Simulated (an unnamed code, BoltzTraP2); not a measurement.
# How the level of theory moves the band edges of GaAs

Which level of theory is worth its cost for the band edges of GaAs?

Method: DFT LDA, scalar-relativistic, plane waves, PAW, in the first sound run; inputs show where later runs differ, in the unnamed code.

**What experiment says.**

“Evidence of valence band perturbations in GaAsN/GaAs(001): A combined variable-angle spectroscopic ellipsometry and modulated photoreflectance investigation” (2008, arxiv:0805.2212) reports for GaAs, zincblende, by modulated photoreflectance, low-field lineshape fit (semi-insulating GaAs(001) reference substrate, 300 K): band gap (direct gap E0 at Gamma from PR) 1.418 ± 0.005 eV.

This is a report of a sequence of runs, with most program output left out.

## 1. Starting point

The structure is cubic, space group F-43m (No. 216). The conventional cell has a = 5.654 Å, b = 5.654 Å, c = 5.654 Å, α = 90.00°, β = 90.00°, γ = 90.00°. Nearest to Ga lie 4 As at 2.45 Å. As has 4 Ga at 2.45 Å nearest. Farther neighbours are not listed.

## 2. The cell as tabulated

The cell keeps its given size, so that the results do not carry the functional's error in volume. Symmetry or small forces leave the ions in place.

The input, input.yaml:

```yaml
crystal:
  lattice:
    - [0.0, 2.82685, 2.82685]
    - [2.82685, 0.0, 2.82685]
    - [2.82685, 2.82685, 0.0]
  atoms:
    - { symbol: Ga, position: [0.0, 0.0, 0.0] }
    - { symbol: As, position: [0.75, 0.75, 0.75] }
kpoints:
  mp_grid: { grid: [12, 12, 12] }
hamiltonian:
  xc: lda
scf:
  occupations: { method: gaussian, width: 0.01 }
output:
  forces: true
  stress: true
  eigenvalues: true
  populations: true
```

Started as:

```
$ dft run input.yaml --threads 4 --pin off --max-ram 9216MiB --backend cpu --events-out ev --progress --plain --runs-dir out
```

Wall time 1.3 s (4 threads of Intel Xeon Platinum 8375C at 2.90GHz (Ice Lake), shared host); peak memory 0.46 GiB.

Numbers from this step:

```yaml
free_energy: -8481.2904 eV
pressure: -1.877 GPa
energy_per_atom: -4240.6452 eV
volume_per_atom: 22.59 Å³
vbm_k: 0, 0, 0
cbm_k: 0, 0, 0
gap_on_the_ground_state_mesh: 0.2848 eV
direct_gap_on_the_ground_state_mesh: 0.2848 eV
```

The run ends at a pressure of -1.88 GPa.

## 3. Curvature at the band edges

The curvature is taken from levels at small steps around each extremum, in 13 directions and at two step lengths.

input.yaml, the sections that differ from step 2:

```yaml
scf:
  occupations: { method: gaussian, width: 0.01 }
  n_extra_bands: 8
output:
  eigenvalues: true
  eigenstates:
    kpoints:
      - [0.0, 0.0, 0.0]
      - [0.0, 0.003599257, 0.003599257]
      - [0.003599257, 0.0, 0.003599257]
      - [0.003599257, 0.003599257, 0.0]
      - [0.002545059, 0.002545059, 0.005090118]
      - [-0.002545059, 0.002545059, 0.0]
      - [0.002545059, 0.005090118, 0.002545059]
      - [-0.002545059, 0.0, 0.002545059]
      [... 151 more points cut here ...]
checkpoint:
  read: start.run
  write: ck
  compress: false
  write_wavefunctions: false
  write_every: 100000
# crystal, kpoints, hamiltonian: as in step 2
```

It took 2.7 s on 4 threads; peak memory 0.46 GiB.

Numbers from this step:

| Item | Value |
| --- | --- |
| gap | 0.2848 eV |
| least direct gap at the extrema | 0.2848 eV |

Principal masses from central differences at 0.008 and 0.03 1/Å; none where several bands meet, where no mass tensor could be fitted or where the gap at the point is too small for a parabola. Band extrema:

| band | point | k1 | k2 | k3 | valleys in the zone | degeneracy | E - E_VBM (eV) | direct gap there (eV) | m1 (m_e) | m2 (m_e) | m3 (m_e) | DOS mass of one valley (m_e) | conductivity mass (m_e) | non-parabolicity (1/eV) |
| --- | --- | --- | --- | --- | --- | --- | --- | --- | --- | --- | --- | --- | --- | --- |
| conduction | Γ | 0 | 0 | 0 | 1 | 1 | 0.2848 | 0.2848 | 0.0175 | 0.0175 | 0.0175 | 0.0175 | 0.0175 | 3.2 |
| conduction | L | 0 | 0 | -0.5 | 4 | 1 | 0.8478 | 1.991 | 0.0965 | 0.0965 | 1.72 | 0.252 | 0.141 | 0.48 |
| valence | Γ | 0 | 0 | 0 | 1 | 3 | 0 | 0.2848 | - | - | - | - | - | - |

The refined gap is 0.285 eV, within a few meV of the value on the ground-state mesh. The valence top is threefold here, which spin–orbit coupling would split.

## 4. Self-consistent run, PBE with spin–orbit coupling

This step: DFT PBE, spin-orbit coupling, plane waves, PAW (unnamed code).

input.yaml, the sections that differ from step 3:

```yaml
hamiltonian:
  xc: pbe
  pseudopotentials: { kind: paw_fr }
scf:
  occupations: { method: gaussian, width: 0.01 }
output:
  forces: true
  stress: true
  eigenvalues: true
  populations: true
  write_density: true
  write_potential: true
  elf: true
  volumetric_format: npy
magnetization:
  noncollinear: true
  spin_orbit: true
# crystal, kpoints: as in step 3
# checkpoint: removed
```

It took 6 s on 4 threads; peak memory 0.7 GiB.

This step gave:

| Property | Result |
| --- | --- |
| free energy | -8640.0464 eV |
| pressure | 3.287 GPa |
| energy per atom | -4320.0232 eV |
| gap on the ground-state mesh | 0.4081 eV |
| direct gap on the ground-state mesh | 0.4081 eV |

For the gap on the ground-state mesh, step 2 gave 0.285 eV; this run, with PBE spin-orbit, gives 0.408 eV.

## 5. Effective masses, PBE with spin–orbit coupling

input.yaml, the sections that differ from step 4:

```yaml
scf:
  occupations: { method: gaussian, width: 0.01 }
  n_extra_bands: 16
output:
  eigenvalues: true
  eigenstates:
    kpoints:
      - [0.0, 0.0, 0.0]
      - [0.0, 0.003599257, 0.003599257]
      - [0.003599257, 0.0, 0.003599257]
      - [0.003599257, 0.003599257, 0.0]
      - [0.002545059, 0.002545059, 0.005090118]
      - [-0.002545059, 0.002545059, 0.0]
      - [0.002545059, 0.005090118, 0.002545059]
      - [-0.002545059, 0.0, 0.002545059]
      [... 204 more points cut here ...]
checkpoint:
  read: start.run
  write: ck
  compress: false
  write_wavefunctions: false
  write_every: 100000
# crystal, kpoints, hamiltonian, magnetization: as in step 4
```

Run time: 14 s. Hardware: 4 threads; peak memory 0.77 GiB.

This step gave:

| Property | Result |
| --- | --- |
| gap | 0.4083 eV |
| valence splittings | 0.3347 eV below the top, at the valence-band maximum |
| split-off energy at Γ | 0.3347 eV |
| gap on the ground-state mesh | 0.4083 eV |
| direct gap on the ground-state mesh | 0.4083 eV |
| least direct gap at the extrema | 0.4083 eV |

Principal masses from central differences at 0.008 and 0.03 1/Å; none where several bands meet, where no mass tensor could be fitted or where the gap at the point is too small for a parabola. Band extrema:

| band | point | k1 | k2 | k3 | valleys in the zone | degeneracy | E - E_VBM (eV) | direct gap there (eV) | m1 (m_e) | m2 (m_e) | m3 (m_e) | DOS mass of one valley (m_e) | conductivity mass (m_e) | non-parabolicity (1/eV) |
| --- | --- | --- | --- | --- | --- | --- | --- | --- | --- | --- | --- | --- | --- | --- |
| conduction | Γ | 0 | 0 | 0 | 1 | 2 | 0.4083 | 0.4083 | 0.0282 | 0.0282 | 0.0282 | 0.0282 | 0.0282 | 2.2 |
| conduction | L | 0 | 0 | -0.5 | 4 | 2 | 0.8944 | 2.044 | 0.102 | 0.102 | 1.74 | 0.263 | 0.149 | 0.46 |
| conduction | Γ-X 0.85 | 0 | 0.4265 | 0.4265 | 6 | 2 | 1.311 | 3.965 | 0.218 | 0.218 | 1.07 | 0.37 | 0.296 | - |
| valence | Γ | 0 | 0 | 0 | 1 | 4 | 0 | 0.4083 | - | - | - | - | - | - |

The gap goes from 0.28 eV at the first level to 0.41 eV.

## 6. Ground state, BLYP

The same cell under BLYP, so that only the level of theory changes.

This step: DFT BLYP, scalar-relativistic, plane waves, PAW (unnamed code).

input.yaml, the sections that differ from step 5:

```yaml
hamiltonian:
  xc: blyp
scf:
  occupations: { method: gaussian, width: 0.01 }
output:
  forces: true
  stress: true
  eigenvalues: true
  populations: true
# crystal, kpoints: as in step 5
# magnetization: removed
# checkpoint: removed
```

Wall time 1.4 s (4 threads); peak memory 0.46 GiB; 4.7 s of CPU time.

This step gave:

| Item | Value |
| --- | --- |
| free energy | -8660.2964 eV |
| pressure | 6.844 GPa |
| energy per atom | -4330.1482 eV |
| gap on the ground-state mesh | 0.3521 eV |
| direct gap on the ground-state mesh | 0.3521 eV |

Against step 2 (now BLYP), the gap on the ground-state mesh goes from 0.285 to 0.352 eV.

## 7. Effective masses, BLYP

Against step 3, at the same geometry, the functional changes.

input.yaml, the sections that differ from step 6:

```yaml
scf:
  occupations: { method: gaussian, width: 0.01 }
  n_extra_bands: 8
output:
  eigenvalues: true
  eigenstates:
    kpoints:
      - [0.0, 0.0, 0.0]
      - [0.0, 0.003599257, 0.003599257]
      - [0.003599257, 0.0, 0.003599257]
      - [0.003599257, 0.003599257, 0.0]
      - [0.002545059, 0.002545059, 0.005090118]
      - [-0.002545059, 0.002545059, 0.0]
      - [0.002545059, 0.005090118, 0.002545059]
      - [-0.002545059, 0.0, 0.002545059]
      [... 151 more points cut here ...]
checkpoint:
  read: start.run
  write: ck
  compress: false
  write_wavefunctions: false
  write_every: 100000
# crystal, kpoints, hamiltonian: as in step 6
```

Total energies of two functionals don't compare.

It took 2.8 s on 4 threads; peak memory 0.47 GiB; 10 s of CPU time.

This step gave:

- gap: 0.3521 eV
- least direct gap at the extrema: 0.3521 eV

Principal masses from central differences at 0.008 and 0.03 1/Å; none where several bands meet, where no mass tensor could be fitted or where the gap at the point is too small for a parabola. Band extrema:

| band | point | k1 | k2 | k3 | valleys in the zone | degeneracy | E - E_VBM (eV) | direct gap there (eV) | m1 (m_e) | m2 (m_e) | m3 (m_e) | DOS mass of one valley (m_e) | conductivity mass (m_e) | non-parabolicity (1/eV) |
| --- | --- | --- | --- | --- | --- | --- | --- | --- | --- | --- | --- | --- | --- | --- |
| conduction | Γ | 0 | 0 | 0 | 1 | 1 | 0.3521 | 0.3521 | 0.0214 | 0.0214 | 0.0214 | 0.0214 | 0.0214 | 2.7 |
| conduction | L | 0 | 0 | -0.5 | 4 | 1 | 0.9775 | 2.106 | 0.103 | 0.103 | 1.77 | 0.266 | 0.15 | 0.46 |
| valence | Γ | 0 | 0 | 0 | 1 | 3 | 0 | 0.3521 | - | - | - | - | - | - |

The gap goes from 0.28 eV at the first level to 0.35 eV.

## 8. Self-consistent run, r2SCAN

The same cell under r2SCAN, with the cutoff that its files recommend.

This step: DFT r2SCAN, scalar-relativistic, plane waves, PAW (unnamed code).

input.yaml, the sections that differ from step 7:

```yaml
hamiltonian:
  xc: r2scan
scf:
  occupations: { method: gaussian, width: 0.01 }
output:
  forces: true
  stress: true
  eigenvalues: true
  populations: true
# crystal, kpoints: as in step 7
# checkpoint: removed
```

It took 2.4 s on 4 threads; peak memory 0.59 GiB.

Numbers from this step:

```
free energy                         : -8655.7574 eV
pressure                            : 0.5145 GPa
energy per atom                     : -4327.8787 eV
gap on the ground-state mesh        : 1.016 eV
direct gap on the ground-state mesh : 1.016 eV
```

Against step 6 (now r2SCAN and cutoff 500 eV), the gap on the ground-state mesh goes from 0.352 to 1.02 eV and the pressure goes from 6.84 GPa to 0.515 GPa.

## 9. Effective masses, r2SCAN

input.yaml, the sections that differ from step 8:

```yaml
scf:
  occupations: { method: gaussian, width: 0.01 }
  n_extra_bands: 8
output:
  eigenvalues: true
  eigenstates:
    kpoints:
      - [0.0, 0.0, 0.0]
      - [0.0, 0.003599257, 0.003599257]
      - [0.003599257, 0.0, 0.003599257]
      - [0.003599257, 0.003599257, 0.0]
      - [0.002545059, 0.002545059, 0.005090118]
      - [-0.002545059, 0.002545059, 0.0]
      - [0.002545059, 0.005090118, 0.002545059]
      - [-0.002545059, 0.0, 0.002545059]
      [... 204 more points cut here ...]
checkpoint:
  read: start.run
  write: ck
  compress: false
  write_wavefunctions: false
  write_every: 100000
# crystal, kpoints, hamiltonian: as in step 8
```

Run time: 4.7 s. Hardware: 4 threads; peak memory 0.55 GiB; 18 s of CPU time.

Numbers from this step:

```yaml
gap: 1.016 eV
least_direct_gap_at_the_extrema: 1.016 eV
```

Principal masses from central differences at 0.008 and 0.03 1/Å; none where several bands meet, where no mass tensor could be fitted or where the gap at the point is too small for a parabola. Band extrema:

| band | point | k1 | k2 | k3 | valleys in the zone | degeneracy | E - E_VBM (eV) | direct gap there (eV) | m1 (m_e) | m2 (m_e) | m3 (m_e) | DOS mass of one valley (m_e) | conductivity mass (m_e) | non-parabolicity (1/eV) |
| --- | --- | --- | --- | --- | --- | --- | --- | --- | --- | --- | --- | --- | --- | --- |
| conduction | Γ | 0 | 0 | 0 | 1 | 1 | 1.016 | 1.016 | 0.0532 | 0.0532 | 0.0532 | 0.0532 | 0.0532 | 1.1 |
| conduction | L | 0 | 0 | -0.5 | 4 | 1 | 1.375 | 2.559 | 0.11 | 0.11 | 1.7 | 0.273 | 0.159 | 0.4 |
| conduction | Γ-X 0.85 | 0 | 0.4249 | 0.4249 | 6 | 1 | 1.706 | 4.385 | 0.214 | 0.214 | 1.02 | 0.36 | 0.291 | - |
| valence | Γ | 0 | 0 | 0 | 1 | 3 | 0 | 1.016 | - | - | - | - | - | - |

The gap goes from 0.28 eV at the first level to 1.02 eV.

## 10. Self-consistent run, PBE

The same cell under PBE, so that only the level of theory changes.

This step: DFT PBE, scalar-relativistic, plane waves, PAW (unnamed code).

input.yaml, the sections that differ from step 9:

```yaml
hamiltonian:
  xc: pbe
scf:
  occupations: { method: gaussian, width: 0.01 }
output:
  forces: true
  stress: true
  eigenvalues: true
  populations: true
# crystal, kpoints: as in step 9
# checkpoint: removed
```

The job ended after 1.3 s (4 threads; peak memory 0.46 GiB).

This step gave:

```
free energy                         : -8639.8387 eV
pressure                            : 3.294 GPa
energy per atom                     : -4319.9193 eV
gap on the ground-state mesh        : 0.5163 eV
direct gap on the ground-state mesh : 0.5163 eV
```

Against step 8 (now PBE and cutoff 420 eV), the gap on the ground-state mesh goes from 1.02 to 0.516 eV and the pressure goes from 0.515 GPa to 3.29 GPa.

## 11. Effective masses, PBE

The geometry of step 9 again, with the functional and the cutoff changed.

input.yaml, the sections that differ from step 10:

```yaml
scf:
  occupations: { method: gaussian, width: 0.01 }
  n_extra_bands: 8
output:
  eigenvalues: true
  eigenstates:
    kpoints:
      - [0.0, 0.0, 0.0]
      - [0.0, 0.003599257, 0.003599257]
      - [0.003599257, 0.0, 0.003599257]
      - [0.003599257, 0.003599257, 0.0]
      - [0.002545059, 0.002545059, 0.005090118]
      - [-0.002545059, 0.002545059, 0.0]
      - [0.002545059, 0.005090118, 0.002545059]
      - [-0.002545059, 0.0, 0.002545059]
      [... 204 more points cut here ...]
checkpoint:
  read: start.run
  write: ck
  compress: false
  write_wavefunctions: false
  write_every: 100000
# crystal, kpoints, hamiltonian: as in step 10
```

The cutoff isn't typed and follows the default for these files.

It took 2.9 s on 4 threads; peak memory 0.43 GiB; 11 s of CPU time.

Numbers from this step:

| Quantity | Value |
| --- | --- |
| gap | 0.5163 eV |
| least direct gap at the extrema | 0.5163 eV |

[end of part 1 of 2]

[Launcher and loader lines and one remark on files are left out of these logs.]

[Logs are printed without paths, hosts, clocks, repeated set-up lines and the standing remarks that a program may print on its own settings, such as how far it seeks lower states.]

[Hosts, paths, dates, database ids (printed as entryN), source tags and the programs' standing remarks are cut or masked in the printed files.]
